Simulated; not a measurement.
## Debugging a many-body input for FeSi2 (Cmce)

A first try at the G0W0 gap of FeSi2 (Cmce), what the program said, and an input that works.

Method: G0W0 on r2SCAN, plane waves, PAW.

In doubt: one-shot GW on d or f shells is unsure, so the values of those runs are not to be relied on.

## 1. The structure

It takes space group Cmce (No. 64, orthorhombic). Conventional cell: a = 9.863 Å, b = 7.791 Å, c = 7.833 Å, α = 90.00°, β = 90.00°, γ = 90.00°. Nearest to Fe lie 8 Si at 2.33 to 2.44 Å. Nearest to Fe lie 8 Si at 2.34 to 2.39 Å. Si has 4 Fe at 2.34 to 2.43 Å and 5 Si at 2.45 to 2.59 Å nearest. Nearest to Si lie 4 Fe at 2.33 to 2.44 Å and 5 Si at 2.50 to 2.59 Å. Farther neighbours are not listed.

The cell and positions come from the Crystallography Open Database and are kept as given unless a step says otherwise. The default PAW set here is soft_2. Its files were made with PBE.

## 2. First try

The input, input.yaml:

```yaml
crystal:
  lattice:
    - [4.9315, -3.8955, 0.0]
    - [4.9315, 3.8955, 0.0]
    - [0.0, 0.0, 7.833]
  atoms:
    - { symbol: Fe, position: [0.1914, 0.8086, 0.1851] }
    - { symbol: Fe, position: [0.3086, 0.6914, 0.6851] }
    - { symbol: Fe, position: [0.8086, 0.1914, 0.8149] }
    - { symbol: Fe, position: [0.6914, 0.3086, 0.3149] }
    - { symbol: Fe, position: [0.2146, 0.2146, 0.0] }
    - { symbol: Fe, position: [0.2854, 0.2854, 0.5] }
    - { symbol: Fe, position: [0.7854, 0.7854, 0.0] }
    - { symbol: Fe, position: [0.7146, 0.7146, 0.5] }
    - { symbol: Si, position: [0.3277, 0.4177, 0.2261] }
    - { symbol: Si, position: [0.1723, 0.0823, 0.7261] }
    - { symbol: Si, position: [0.4177, 0.3277, 0.7739] }
    - { symbol: Si, position: [0.0823, 0.1723, 0.2739] }
    - { symbol: Si, position: [0.6723, 0.5823, 0.7739] }
    - { symbol: Si, position: [0.8277, 0.9177, 0.2739] }
    - { symbol: Si, position: [0.5823, 0.6723, 0.2261] }
    - { symbol: Si, position: [0.9177, 0.8277, 0.7261] }
    - { symbol: Si, position: [0.8536, 0.4028, 0.0512] }
    - { symbol: Si, position: [0.6464, 0.0972, 0.5512] }
    - { symbol: Si, position: [0.4028, 0.8536, 0.9488] }
    - { symbol: Si, position: [0.0972, 0.6464, 0.4488] }
    - { symbol: Si, position: [0.1464, 0.5972, 0.9488] }
    - { symbol: Si, position: [0.3536, 0.9028, 0.4488] }
    - { symbol: Si, position: [0.5972, 0.1464, 0.0512] }
    - { symbol: Si, position: [0.9028, 0.3536, 0.5512] }
kpoints:
  mp_grid: { grid: [2, 2, 2] }
hamiltonian:
  xc: r2scan
scf:
  occupations: { method: fixed }
gw:
  n_empty_bands: 4
  ecut_chi: 40
  qp_bands: [v4, c4]
  qp_kpoints: band_edges
  screening: { model: contour_deformation }
```

Started as:

```sh
> dft run input.yaml --threads 24 --pin off --max-ram 82944MiB --backend cuda --events-out ev --progress --plain --runs-dir out --devices 1 --max-vram 78GiB
```

Numbers of over 12 decimals in the logs are rounded to 6 here.

Log:

```text
GPUs: using 1 of 1 available (devices: 1).
Engine: dft, aarch64-unknown-linux-gnu
Pseudopotentials: kind: paw
Pseudopotential: Fe, paw, valence charge 16, recommended cutoff 500 eV (meta_gga), Fe.paw
Pseudopotential: Si, paw, valence charge 4, recommended cutoff 500 eV (meta_gga), Si.paw
Functional definition: r2SCAN
  parameter k0 = 0.174
  parameter k1 = 0.065
  parameter a1 = 4.9479
  exchange = r2scan_x(k0 = k0, k1 = k1, a1 = a1)
  correlation = r2scan_c
[...]
Crystal: 24 atoms, lattice volume = 300.954 Å³
Basis set: ecut = 500 eV, 7647 PW (Γ), exchange–correlation on 192×192×240 points (64 copies of the dense FFT grid, shifted against one another)
Bands: 120, of which v1, the nominal top of the filled ones, is band 96 counted from 1 (95 counted from 0)
Symmetry: 8 space group operations
Space group: Cmce (ITA 64), of the structure as read, at distance tolerance 6.7e-5 Å
k-points: 6 of 8
Non-local potential: Fe, projectors of the file, l = 0: 3, l = 1: 2, l = 2: 3, l = 3: 1
Non-local potential: Si, projectors of the file, l = 0: 2, l = 1: 2, l = 2: 2
PAW form: soft (Blöchl's): semilocal exchange-correlation on the pseudo side does not see the compensation charge
PAW frozen core: Fe, regenerated for the run's functional (the file was generated under x = pbe(κ = 0.804, μ = 0.219515), c = pbe(β = 0.066725))
PAW frozen core: Si, regenerated for the run's functional (the file was generated under x = pbe(κ = 0.804, μ = 0.219515), c = pbe(β = 0.066725))
PAW one-centre angular grid: Fe, 590 points (default); XC on 160 Gauss nodes
PAW one-centre angular grid: Si, 302 points (default); XC on 160 Gauss nodes
Initial density: superposition of atomic densities (neutral atoms: chi_scale 0, normalization atom), corrected by the library's trained network
Initial wavefunctions: pseudopotential atomic-orbital guess
[...]
Functional: x = r2scan, c = r2scan; τ floored in thin density (d = 2e-4 eV/Å³)
SCF iter   1: F=—  HF=-46118.077909 eV  |F-HF|=—  |Δ(HF+E_count)|=         —  Δρ=1.19e-2  dr2=1.96e-1  dr2_τ=7.04e-1  ethr=1.77e-3  ⟨swp⟩=4.5  Hψ=2566  notcnv=0  defer=116
preconditioner: auto → Resta (q_TF=auto, 2.531 Å⁻¹)  ε∞=12.9  [insulator: Δε(μ)=0.979 eV  Ē_g=7.025 eV  n_scr=74 (ndim 8)  ℏωp=24.2 eV  f_vac=0.000  ε∞_Penn≈12.9]
SCF iter   2: F=—  HF=-46118.882750 eV  |F-HF|=—  |Δ(HF+E_count)|=   8.05e-1  Δρ=1.62e-2  dr2=7.19e-1  dr2_τ=5.36e-3  ethr=1.02e-4  ⟨swp⟩=3.0  Hψ=1455  notcnv=0  defer=132
SCF iter   3: F=—  HF=-46118.837306 eV  |F-HF|=—  |Δ(HF+E_count)|=   4.54e-2  Δρ=8.70e-3  dr2=1.76e-1  dr2_τ=2.81e-3  ethr=1.02e-4  ⟨swp⟩=3.0  Hψ=976  notcnv=0  defer=131
SCF iter   4: F=—  HF=-46118.893680 eV  |F-HF|=—  |Δ(HF+E_count)|=   5.64e-2  Δρ=1.86e-2  dr2=1.12e0  dr2_τ=1.10e-2  ethr=9.17e-5  ⟨swp⟩=3.0  Hψ=933  notcnv=0  defer=128  recentre
SCF iter   5: F=—  HF=-46118.831474 eV  |F-HF|=—  |Δ(HF+E_count)|=   6.22e-2  Δρ=3.27e-3  dr2=1.89e-2  dr2_τ=4.75e-4  ethr=9.17e-5  ⟨swp⟩=3.0  Hψ=937  notcnv=0  defer=122
SCF iter   6: F=—  HF=-46118.832433 eV  |F-HF|=—  |Δ(HF+E_count)|=   9.59e-4  Δρ=6.83e-4  dr2=1.10e-3  dr2_τ=7.87e-5  ethr=9.82e-6  ⟨swp⟩=2.3  Hψ=1059  notcnv=0  defer=132
[...]
SCF iter   9: F=—  HF=-46118.832644 eV  |F-HF|=—  |Δ(HF+E_count)|=   2.27e-6  Δρ=4.77e-5  dr2=5.45e-6  dr2_τ=4.02e-8  ethr=3.10e-8  ⟨swp⟩=2.0  Hψ=834  notcnv=0  defer=105
SCF iter  10: F=—  HF=-46118.832644 eV  |F-HF|=—  |Δ(HF+E_count)|=   1.42e-7  Δρ=1.92e-5  dr2=1.00e-6  dr2_τ=1.03e-8  ethr=2.84e-9  ⟨swp⟩=2.0  Hψ=895  notcnv=0  defer=105
SCF iter  11: F=-46118.832644 eV  HF=-46118.832644 eV  |F-HF|=2.77e-9  |Δ(HF+E_count)|=   4.65e-8  Δρ=1.90e-6  dr2=1.36e-8  dr2_τ=4.65e-10  ethr=5.21e-11  ⟨swp⟩=13.2  Hψ=3437  notcnv=0
SCF 1 converged in 11 iterations: F = -46118.832644 eV  dr2 = 1.36e-8
[...]
NSCF: frozen V_eff on 6 k-points
[...]
SCF converged after 11 iterations
[...]
--- G₀W₀: contour deformation, 7 samples at zero and on the imaginary axis and 1 off it, 8 q-points, 4 empty bands' worth ---
  eigenvalues of the whole cell's RPA ε∞ on this k-mesh (on a slab, of 1 + 4πα/V) = 7.3295, 8.6738, 8.8864; static W/v taken at q = 0 is 0.122179
  gw.qp_kpoints: band_edges: 6 of 6 stored k-points solved, in 1 pass; an edge of the gap read off the rows below is read off those points alone
  `?` marks the rows in doubt; gw_qp.tsv's column doubts and the gw_qp event give each row's grounds
    ik  band        ε_KS         Σx   Σc(E_QP)       V_xc       Z   E_QP_lin       E_QP  E_QP is
     0    93     12.6306   -29.7042     4.0829   -26.6987  0.5384    13.6336    13.7081  root ?
     0    94     12.8430   -32.4273     5.1484   -28.1165  0.5191    13.6283    13.6805  root ?
     0    95     12.8806   -30.7777     4.5148   -27.2954  0.5423    13.8439    13.9131  root ?
     0    96     13.0286   -24.0787     2.7571   -22.5941  0.6368    14.2308    14.3011  root
     0    97     14.2704   -23.1140    -2.5481   -27.5509  0.6112    16.5438    16.1593  root ?
     0    98     14.3514   -25.6066    -2.5637   -30.0976  0.5925    16.7074    16.2786  root ?
     0    99     14.4260   -22.7584    -2.1424   -26.7300  0.6222    16.6008    16.2551  root ?
     0   100     14.4865   -17.4080    -2.4777   -21.6165  0.6593    16.5535    16.2174  root ?
     1    93     12.8729   -30.6565     4.3957   -27.2786  0.5408    13.8249    13.8908  root ?
     1    94     12.8729   -30.6565     4.3957   -27.2786  0.5408    13.8249    13.8908  root ?
     1    95     13.0526   -28.7749     3.8579   -26.0621  0.5800    14.1245    14.1977  root ?
     1    96     13.0526   -28.7749     3.8579   -26.0621  0.5800    14.1245    14.1977  root ?
     1    97     14.2390   -23.7909    -2.3449   -27.9851  0.6052    16.4447    16.0882  root ?
     1    98     14.2390   -23.7909    -2.3449   -27.9851  0.6052    16.4447    16.0882  root ?
     1    99     14.6750   -21.8240    -1.8243   -25.6866  0.6490    16.9735    16.7132  root ?
[...]
4    95     12.9749   -22.2436     2.7025   -20.7926  0.6567    14.1574    14.2264  root
     4    96     13.2722   -17.2055     2.4062   -15.6555  0.7011    14.0948    14.1284  root
[...]
5    93     12.7116   -23.8194     2.8308   -22.3141  0.6303    13.9555    14.0371  root
     5    94     12.7116   -23.8194     2.8308   -22.3141  0.6303    13.9555    14.0371  root
[...]
5    96     12.8700   -33.7068     5.3135   -29.2276  0.5064    13.6520    13.7042  root ?
     5    97     14.3639   -23.4565    -2.4844   -27.8330  0.6100    16.6530    16.2560  root ?
     5    98     14.3639   -23.4565    -2.4844   -27.8330  0.6100    16.6530    16.2560  root ?
     5    99     14.5163   -22.9902    -1.9383   -26.8031  0.6344    16.7445    16.3909  root ?
     5   100     14.5163   -22.9902    -1.9383   -26.8031  0.6344    16.7445    16.3909  root ?
```

The job ended after 4 s (1 × NVIDIA GB200 (shared by 2 runs) with 24 threads of Arm Neoverse V2, shared host; peak memory 1.8 GiB; 12 s of CPU time).

In the SCF lines HF is the Harris–Foulkes energy and dr2 the Hartree energy of the density residual, in eV; the loop may stop once dr2 is under the threshold and the program's other checks hold. Hψ counts applications of the Hamiltonian.

**What went wrong?**

The run ended normally, though the input holds a fault or crude settings.

The fault: four empty bands in G0W0. The sums over empty states are cut off almost at the gap, so screening and correlation are far from complete.

It printed a gap of 1.79 eV, which is an artefact of the settings.

## 3. A better input

G0W0 replaces the xc potential by the self-energy, built once from these orbitals. Only a window of levels is corrected, while the sums run over the empty bands that the input names.

input.yaml, as its differences from that of step 2:

```diff
@@ -37,4 +37,4 @@
 gw:
-  n_empty_bands: 4
-  ecut_chi: 40
+  n_empty_bands: 417
+  ecut_chi: 72
   qp_bands: [v4, c4]
```

Log:

```text
GPUs: using 1 of 1 available (devices: 1).
[...]
Crystal: 24 atoms, lattice volume = 300.954 Å³
Basis set: ecut = 500 eV, 7647 PW (Γ), exchange–correlation on 192×192×240 points (64 copies of the dense FFT grid, shifted against one another)
Bands: 120, of which v1, the nominal top of the filled ones, is band 96 counted from 1 (95 counted from 0)
[... 1 set-up line as in the run before ...]
[...]
k-points: 6 of 8
[...]
SCF iter   1: F=—  HF=-46118.077909 eV  |F-HF|=—  |Δ(HF+E_count)|=         —  Δρ=1.19e-2  dr2=1.96e-1  dr2_τ=7.04e-1  ethr=1.77e-3  ⟨swp⟩=4.5  Hψ=2566  notcnv=0  defer=116
[...]
SCF iter   6: F=—  HF=-46118.832433 eV  |F-HF|=—  |Δ(HF+E_count)|=   9.59e-4  Δρ=6.83e-4  dr2=1.10e-3  dr2_τ=7.87e-5  ethr=9.82e-6  ⟨swp⟩=2.3  Hψ=1059  notcnv=0  defer=132
[...]
0    93     12.6306   -29.7042     3.9184   -26.6987  0.6851    13.5276    13.5435  root
     0    94     12.8430   -32.4273     5.2710   -28.1165  0.6767    13.7830    13.8031  root
     0    95     12.8806   -30.7777     4.4024   -27.2954  0.6856    13.7846    13.8007  root
     0    96     13.0286   -24.0787     2.1746   -22.5941  0.7267    13.7129    13.7186  root
     0    97     14.2704   -23.1140    -3.3701   -27.5509  0.6996    15.3658    15.3373  root
     0    98     14.3514   -25.6066    -3.3197   -30.0976  0.6850    15.5582    15.5227  root
     0    99     14.4260   -22.7584    -2.9828   -26.7300  0.7028    15.4428    15.4147  root
     0   100     14.4865   -17.4080    -3.4527   -21.6165  0.7300    15.2554    15.2423  root
[...]
5    97     14.3639   -23.4565    -3.3100   -27.8330  0.6962    15.4592    15.4304  root
     5    98     14.3639   -23.4565    -3.3100   -27.8330  0.6962    15.4592    15.4304  root
     5    99     14.5163   -22.9902    -2.8196   -26.8031  0.7063    15.5379    15.5095  root
     5   100     14.5163   -22.9902    -2.8196   -26.8031  0.7063    15.5379    15.5095  root
[key lines of the parts left out:]
SCF converged after 11 iterations
```

It took 6.5 s on 1 × NVIDIA GB200 (shared by 2 runs) with 24 threads; peak memory 2.7 GiB; 19 s of CPU time.

This step gave:

| Property | Result |
| --- | --- |
| bands summed | 513 |
| RPA ε∞ on this mesh (eigenvalues) | 21.18, 21.87, 21.97 |
| plane waves in the screening matrix | 417 |
| q-points in the mesh | 8 |
| G0W0 gap on the mesh | 1.302 eV |
| k of the valence top | -0.5, -0.5, 0 |
| k of the conduction bottom | 0, 0, 0 |
| starting gap on the mesh | 0.9668 eV |
| Z at the valence top | 0.6650 |
| Z at the conduction bottom | 0.7300 |
| least direct G0W0 gap on the computed points | 1.398 eV |

The gap on the mesh goes from 0.97 eV to 1.30 eV, a correction of +0.34 eV, though a band edge has moved to another state.

## 4. Summary of results

```yaml
first_try: converged after 4 s
better_run: G0W0 gap on the mesh 1.30 eV (2×2×2 mesh, 417 empty bands, screening to 72 eV)
```

The second run differs in: empty bands and screening cutoff (eV). Bands and cutoff are finite, so the gap is not at the basis limit. The miss can reach some tenths of an eV and take either sign; the mesh is an error of its own. The 2×2×2 mesh is coarse for this cell (its supercell is 13 Å along the shortest edge). The RPA ε∞ on it, from the r2SCAN start, is 21.18, 21.87 and 21.97; such meshes misread the long-range screening, most where the gap is narrow. The runs have no spin polarisation. For a closed low-spin shell that is the natural state; where a d or f shell is open it is a constraint, and the gap is then not the crystal's own. With d states at the gap, one-shot GW leans hard on its start.

[Paths, hosts, dates, memory and timing lines, banners, echoed tables and standing remarks are left out of the program output.]

[Logs are printed without paths, hosts, clocks, repeated set-up lines and the standing remarks that a program may print on its own settings, such as how far it seeks lower states.]

[Runs of the session that timed out or met a known fault of the program may be left out.]

[Cells called generated may have been cut or substituted from an entry of the Crystallography Open Database or the Materials Project.]

[Hosts, paths, dates, database ids (printed as entryN), source tags and the programs' standing remarks are cut or masked in the printed files.]
